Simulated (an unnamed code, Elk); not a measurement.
## Second-order optical response of LuTlTeSe (model structure)

Aim: the second-order susceptibility of LuTlTeSe (model structure), which has no centre of inversion. The structure is a model built here, which may or may not match a known phase. It was built so: 1 of the 2 Te atoms of the cell replaced by Se in the R-3m structure of LuTlTe2. The cell is first relaxed with the unnamed code.

Main program and level: Elk 11.2.3 (patched build); DFT, PBE, all-electron APW+lo, Dirac cores, scalar-relativistic bands, independent-particle optical response without local fields.

## (1) Set-up

Symmetry: R3m, No. 160, trigonal system. The conventional cell has a = 4.258 Å, b = 4.258 Å, c = 23.748 Å, α = 90.00°, β = 90.00°, γ = 120.00°. Nearest to Tl lie 3 Te at 3.37 Å and 3 Se at 3.37 Å. Nearest to Lu lie 3 Se at 2.96 Å and 3 Te at 2.96 Å. Te has 3 Lu at 2.96 Å and 3 Tl at 3.37 Å nearest. Nearest to Se lie 3 Lu at 2.96 Å and 3 Tl at 3.37 Å. 1 of the 2 Te atoms of the cell replaced by Se in the R-3m structure of LuTlTe2. Farther neighbours and most contacts between anions are not listed.

## (2) Relaxation

Spectra hang on bond lengths, so the cell is first brought to its minimum.

This step: DFT, PBE, plane-wave PAW, default files, scalar-relativistic, relaxation (unnamed code).

Contents of input.yaml:

```yaml
crystal:
  lattice:
    - [2.1292079718, 1.2292987973, 7.9160068797]
    - [-2.1292079718, 1.2292987973, 7.9160068797]
    - [0.0, -2.4585975896, 7.9160068805]
  atoms:
    - { symbol: Tl, position: [0.0, 0.0, 0.0] }
    - { symbol: Lu, position: [0.5, 0.5, 0.5] }
    - { symbol: Te, position: [0.76399679, 0.76399679, 0.76399679] }
    - { symbol: Se, position: [0.23600321, 0.23600321, 0.23600321] }
kpoints:
  mp_grid: { grid: [6, 6, 6] }
scf:
  occupations: { method: fermi_dirac, width: 0.05 }
hamiltonian:
  xc: pbe
output:
  forces: true
  stress: true
relax:
  f_tol: 0.02
  max_steps: 50
  cell: {}
```

Run with:

```sh
> dft run input.yaml --threads 4 --pin off --max-ram 8192MiB --backend cpu --events-out ev --progress --plain --runs-dir out
```

Numbers of over 12 decimals in the logs are rounded to 6 here.

Log:

```text
[...]
cell:  # Å, volume = 125.4461 Å³
    - [2.125733, 1.227292, 8.013997]
    - [-2.125733, 1.227292, 8.013997]
    - [2.970212777096618e-19, -2.454585, 8.013997]
  atoms:
    - { symbol: Tl, position: [-0.0020574, -0.0020574, -0.0020574] }
    - { symbol: Lu, position: [0.505658, 0.505658, 0.505658] }
    - { symbol: Te, position: [0.763725, 0.763725, 0.763725] }
    - { symbol: Se, position: [0.232674, 0.232674, 0.232674] }
[key lines of the parts left out:]
SCF converged after 7 iterations
Free energy (F): -38630.211231 eV
Fermi energy:    9.743398 eV
P = ⅓ Tr σ = -0.0053 GPa (-0.053 kbar)
```

It took 60 s on 4 threads of Arm Neoverse N1, shared host; peak memory 0.56 GiB; 3.8 min of CPU time.

Step by step:

```
step  energy less that of the first step (eV)  largest force component (eV/Å)  pressure (GPa)  volume (Å³)
   1                                   0.0000                          1.5060            0.42       124.32
   2                                  -0.1133                          0.6324           -0.16       125.17
   3                                  -0.1405                          0.0432           -0.01       125.16
   4                                  -0.1422                          0.0486            0.03       125.09
   5                                  -0.1426                          0.0284           -0.06       125.68
   6                                  -0.1428                          0.0188           -0.01       125.45
  7*                                  -0.1430                          0.0187           -0.01       125.45
```

Relaxation steps marked * repeat the geometry before them on a plane-wave basis chosen anew for their cell, so energy and pressure can jump there.

Forces are held to the 6 operations that the run works with; a distortion that breaks them can't arise in this run.

```
conventional cell, symmetrised  before   after  change
                         a (Å)   4.258   4.251  -0.2 %
                         b (Å)   4.258   4.251  -0.2 %
                         c (Å)  23.748  24.042  +1.2 %
              volume (Å³/atom)   31.08   31.36  +0.9 %
```

The atoms that moved most (Å, as changes of fractional coordinates times the final cell):

```
atom     dx     dy      dz  length
 Lu2  0.000  0.000   0.136   0.136
 Se4  0.000  0.000  -0.080   0.080
 Tl1  0.000  0.000  -0.049   0.049
 Te3  0.000  0.000  -0.007   0.007
```

Final coordinates:

```xyz
4
Lattice="2.1257 1.2273 8.0140 -2.1257 1.2273 8.0140 0.0000 -2.4546 8.0140" Properties=species:S:1:pos:R:3 pbc="T T T"
Tl    0.0000    0.0000   -0.0495
Lu    0.0000    0.0000   12.1570
Te    0.0000    0.0000   18.3615
Se    0.0000    0.0000    5.5939
```

The relaxation ends with a largest force component of 0.019 eV/Å and a pressure of -0.01 GPa.

## (3) Ground state

The self-consistent density comes first; it also tells whether there is a gap, which decides the occupations and the need for a Drude term.

This step: DFT, PBE, all-electron APW+lo, Dirac cores, scalar-relativistic bands, ground state (Elk 11.2.3 (patched build)).

Contents of elk.in:

```
tasks
  0
  120

xctype
  20

nempty
  14

lorbcnd
  .true.

rgkmax
  7.0

swidth
  0.0018375

maxscl
  100

epsengy
  1e-05

sppath
  './'

avec
  4.017052459174 2.319246321905 15.144260035930
  -4.017052459174 2.319246321905 15.144260035930
  0.000000000000 -4.638492634055 15.144260037424

atoms
  4
  'Tl.in'
  1
  0.997942604200 0.997942604200 0.997942604200   0.000 0.000 0.000
  'Lu.in'
  1
  0.505658083500 0.505658083500 0.505658083500   0.000 0.000 0.000
  'Te.in'
  1
  0.763725206100 0.763725206100 0.763725206100   0.000 0.000 0.000
  'Se.in'
  1
  0.232674106200 0.232674106200 0.232674106200   0.000 0.000 0.000

ngridk
  9 9 9
```

Run with:

```sh
> OMP_NUM_THREADS=4 elk
```

Log:

```text
┌─────────────────────────┐
│ Elk code version 11.2.3 │
└─────────────────────────┘

All units are atomic (Hartree, Bohr, etc.)

┌─────────────────────────────────────────────────┐
│ Ground-state run starting from atomic densities │
└─────────────────────────────────────────────────┘

Lattice vectors :
   4.017052459       2.319246322       15.14426004
  -4.017052459       2.319246322       15.14426004
   0.000000000      -4.638492634       15.14426004

Reciprocal lattice vectors :
  0.7820641342      0.4515249384      0.1382962981
[...]
species : 1 (Tl)
[...]
species : 2 (Lu)
[...]
species : 3 (Te)
   atom 1                    :    50.06055561     (  0.4041176455E-03)
  species : 4 (Se)
   atom 1                    :    32.53973614     (  0.5839425040E-04)
 total in muffin-tins        :    231.1517040
 total calculated charge     :    237.9979217
 total charge                :    238.0000000
 error                       :   0.2078259616E-02

┌──────────────────────────────┐
│ Self-consistent loop stopped │
└──────────────────────────────┘

Warning : core states of species 3 leak from the muffin-tin :   0.4041176455E-03

Wrote STATE.OUT
[key lines of the parts left out:]
total energy                :     -44097.015998724
```

This step gave:

* total energy: -44097 Ha
* Fermi energy: 5.173 eV
* DOS at the Fermi level: 4.37e-5 states/eV/cell
* gap on the k-mesh: 0.9575 eV
* direct gap on the mesh: 1.760 eV

There is a gap, 0.96 eV on this mesh (points off the mesh can give less).

## (4) Independent particles

With the density converged, the vertical transitions are summed over the zone.

This step: DFT, PBE, all-electron APW+lo, Dirac cores, scalar-relativistic bands, independent-particle optical response without local fields (Elk 11.2.3 (patched build)).

elk.in: that of step 3 with these lines changed.

```diff
@@ -1,4 +1,7 @@
 tasks
-  0
-  120
+  121
+
+optcomp
+  1 1
+  3 3
 
@@ -17,9 +20,7 @@
 swidth
-  0.0018375
+  0.0036749
 
-maxscl
-  100
-
-epsengy
-  1e-05
+wplot
+  400 100 0
+  0.0 0.80849
```

Run with:

```sh
> OMP_NUM_THREADS=4 elk
```

Log:

```text
┌─────────────────────────────────┐
│ Elk code version 11.2.3 started │
└─────────────────────────────────┘

Info(readinput): the functional depends on the density's gradient
 muffin-tin radial points multiplied by    2.00000
 (not where nrmtscf is given)

┌────────────────────┐
│ Current task : 121 │
└────────────────────┘

Info(findsymcrys): atomic basis shift (lattice) :
  0.2057395800E-02  0.2057395800E-02  0.2057395800E-02
See GEOMETRY.OUT for new atomic positions

Info(dielectric):
 dielectric tensor written to EPSILON_ij.OUT
 optical conductivity written to SIGMA_ij.OUT
 for components
  i = 1, j = 1
  i = 3, j = 3

┌──────────────────┐
│ Elk code stopped │
└──────────────────┘
```

Read-outs, printed or worked out from the files:

```
electronic dielectric constant ε∞, mean over x, y and z (by symmetry where fewer were run) : 9.902
main peak of Im epsilon, first axis                                                        : 2.679 eV
centre of weight of the strongest loss peak in the window                                  : 16.58 eV
```

Values under the direct gap are tails of Lorentzian lines. Table of Im ε by photon energy; read off at these points:

```
photon energy (eV)   E ∥ x   E ∥ z
              0.00       0       0
              0.50  0.0667  0.0672
              1.00   0.158   0.157
              1.50   0.332   0.349
              2.00   0.938   0.834
              2.50    9.04    2.87
              2.70    16.9    6.72
              3.00    9.30    13.6
              3.50    13.7    23.1
              3.69    16.5    28.3
              4.00    14.8    17.7
              4.50    13.4    14.4
              5.00    9.32    9.37
              5.50    6.04    5.70
              6.00    3.98    3.21
              6.50    3.50    2.65
              7.00    4.21    1.82
              7.32    5.40    1.86
              7.50    4.77    1.79
              8.00    3.38    2.07
              8.50    2.85    2.09
              9.00    2.82    2.62
              9.50    1.98    2.12
             10.00    1.67    2.42
             10.50    1.55    2.06
             11.00    1.37    1.37
             11.50    1.14    1.06
             12.00   0.903   0.891
             12.50   0.942   0.831
             13.00    1.00   0.875
             13.50   0.806   0.852
             14.00   0.952    1.09
             14.50   0.765   0.862
             15.00   0.770   0.852
             15.50   0.447   0.475
             16.00   0.400   0.396
             16.50   0.389   0.330
             17.00   0.390   0.337
             17.50   0.338   0.348
             18.00   0.298   0.298
             18.50   0.267   0.273
             19.00   0.250   0.254
             19.50   0.236   0.257
             20.00   0.217   0.200
             20.50   0.214   0.185
             21.00   0.199   0.194
             21.50   0.195   0.194
```

## (5) Second-harmonic generation

χ(2) couples two photons to one and vanishes in a crystal with a centre of inversion.

This step: DFT, PBE, all-electron APW+lo, Dirac cores, scalar-relativistic bands, independent-particle second-harmonic generation (Elk 11.2.3 (patched build)).

elk.in: that of step 4 with these lines changed.

```diff
@@ -1,7 +1,8 @@
 tasks
-  121
+  125
 
 optcomp
-  1 1
-  3 3
+  1 1 2
+  1 1 3
+  3 1 1
 
@@ -20,7 +21,7 @@
 swidth
-  0.0036749
+  0.0018375
 
 wplot
-  400 100 0
-  0.0 0.80849
+  240 100 0
+  0.0 0.2205
```

Run with:

```sh
> OMP_NUM_THREADS=4 elk
```

Log:

```text
┌─────────────────────────────────┐
│ Elk code version 11.2.3 started │
└─────────────────────────────────┘

Info(readinput): the functional depends on the density's gradient
 muffin-tin radial points multiplied by    2.00000
 (not where nrmtscf is given)

Info(elk): several copies of Elk may be running in this path
(this could be intentional, or result from a previous crash,
 or arise from an incorrect MPI compilation)

┌────────────────────┐
│ Current task : 125 │
└────────────────────┘

Info(findsymcrys): atomic basis shift (lattice) :
  0.2057395800E-02  0.2057395800E-02  0.2057395800E-02
See GEOMETRY.OUT for new atomic positions

Info(nonlinopt):
 Following the convention in Phys. Rev. B 48, 11705 (1993) and
 Phys. Rev. B 53, 10751 (1996), the second-order response
 functions χ_II(-2ω;ω,ω), η_II(-2ω;ω,ω) and i/2ω σ_II(-2ω;ω,ω)
 were written to the files CHI_II_2WWW_abc.OUT,
 ETA_II_2WWW_abc.OUT and SIGMA_II_2WWW_abc.OUT, respectively

 The total second-order response function χ(-2ω;ω,ω) was
 written to the file CHI_2WWW_abc.OUT

 This was done for Cartesian components :
  a = 1, b = 1, c = 2
  a = 1, b = 1, c = 3
  a = 3, b = 1, c = 1

┌──────────────────┐
│ Elk code stopped │
└──────────────────┘
```

This step gave:

```
largest chi(2) component at low energy : 45.85 pm/V
largest chi(2) at a resonance          : 1145 pm/V
```

The |χ(2)(−2ω;ω,ω)| by pump photon energy:

```
pump photon energy (eV)  xxy (pm/V)  xxz (pm/V)  zxx (pm/V)
                    0.2        26.6        47.7        32.1
                    0.4        30.5        54.5        35.4
                    0.6        39.0        68.8        42.6
                    0.8        57.1        99.2        60.5
                    1.0         104         177        50.0
                    1.2         282         512         182
                    1.4         618        1056         585
                    1.6         354         658         499
                    1.8         565         731         276
                    2.0         342         454         361
                    2.2         252         335         213
                    2.4         197         228         169
                    2.6         206         244        82.6
                    2.8        65.7         331         218
                    3.0        42.5        94.3         110
                    3.2        79.0         122         107
                    3.4         175         278         133
                    3.6         221         264         162
                    3.8        34.9        50.1         166
                    4.0        26.1        37.5         163
                    4.2        60.0         103         182
                    4.4        41.0        57.6         115
                    4.6        7.54        74.7        82.4
                    4.8        66.7        81.4         104
                    5.0        39.9        9.65        69.4
                    5.2        53.3        28.3         113
                    5.4        17.5        9.59        85.0
                    5.6        12.0        33.3        42.2
                    5.8        21.9        22.0        34.1
```

## (6) What came out

- electronic dielectric constant ε∞, mean over x, y and z (by symmetry where fewer were run) (independent particles): 9.90
- main peak of Im epsilon, first axis: 2.68 eV
- centre of weight of the strongest loss peak in the window, first axis: 16.6 eV
- largest chi(2) component at low energy (second-harmonic generation, xxz): 45.9 pm/V

What this shows: The largest component at low energy is 45.9 pm/V; the highest resonance of the components run reaches 1145 pm/V on the program's fine grid, a height that hangs on mesh and broadening. Excitons and phonon-assisted transitions are missing, and so are local fields; PBE gaps are as a rule too small, which pulls the onset down and ε∞ up, while the missing spin-orbit coupling works the other way with such heavy atoms. Spin-orbit coupling is left out although heavy atoms are present. The sum runs over mesh points, so small or evenly spaced maxima can still be ripples of the mesh. These are independent-particle sums without local fields or excitons, and a gap that is too small makes χ(2) too large. Far below the gap xxz and zxx should agree (Kleinman symmetry); they don't here, so these values are doubtful. Besides steps told in other documents, this task had 3 steps that ran out of time; those not told in a step above aren't shown.

[Machine, clock and banner lines and Python warnings are left out of the logs.]

[Logs are printed without paths, hosts, clocks, repeated set-up lines and the standing remarks that a program may print on its own settings, such as how far it seeks lower states.]

[Hosts, paths, dates, database ids (printed as entryN), source tags and the programs' standing remarks are cut or masked in the printed files.]
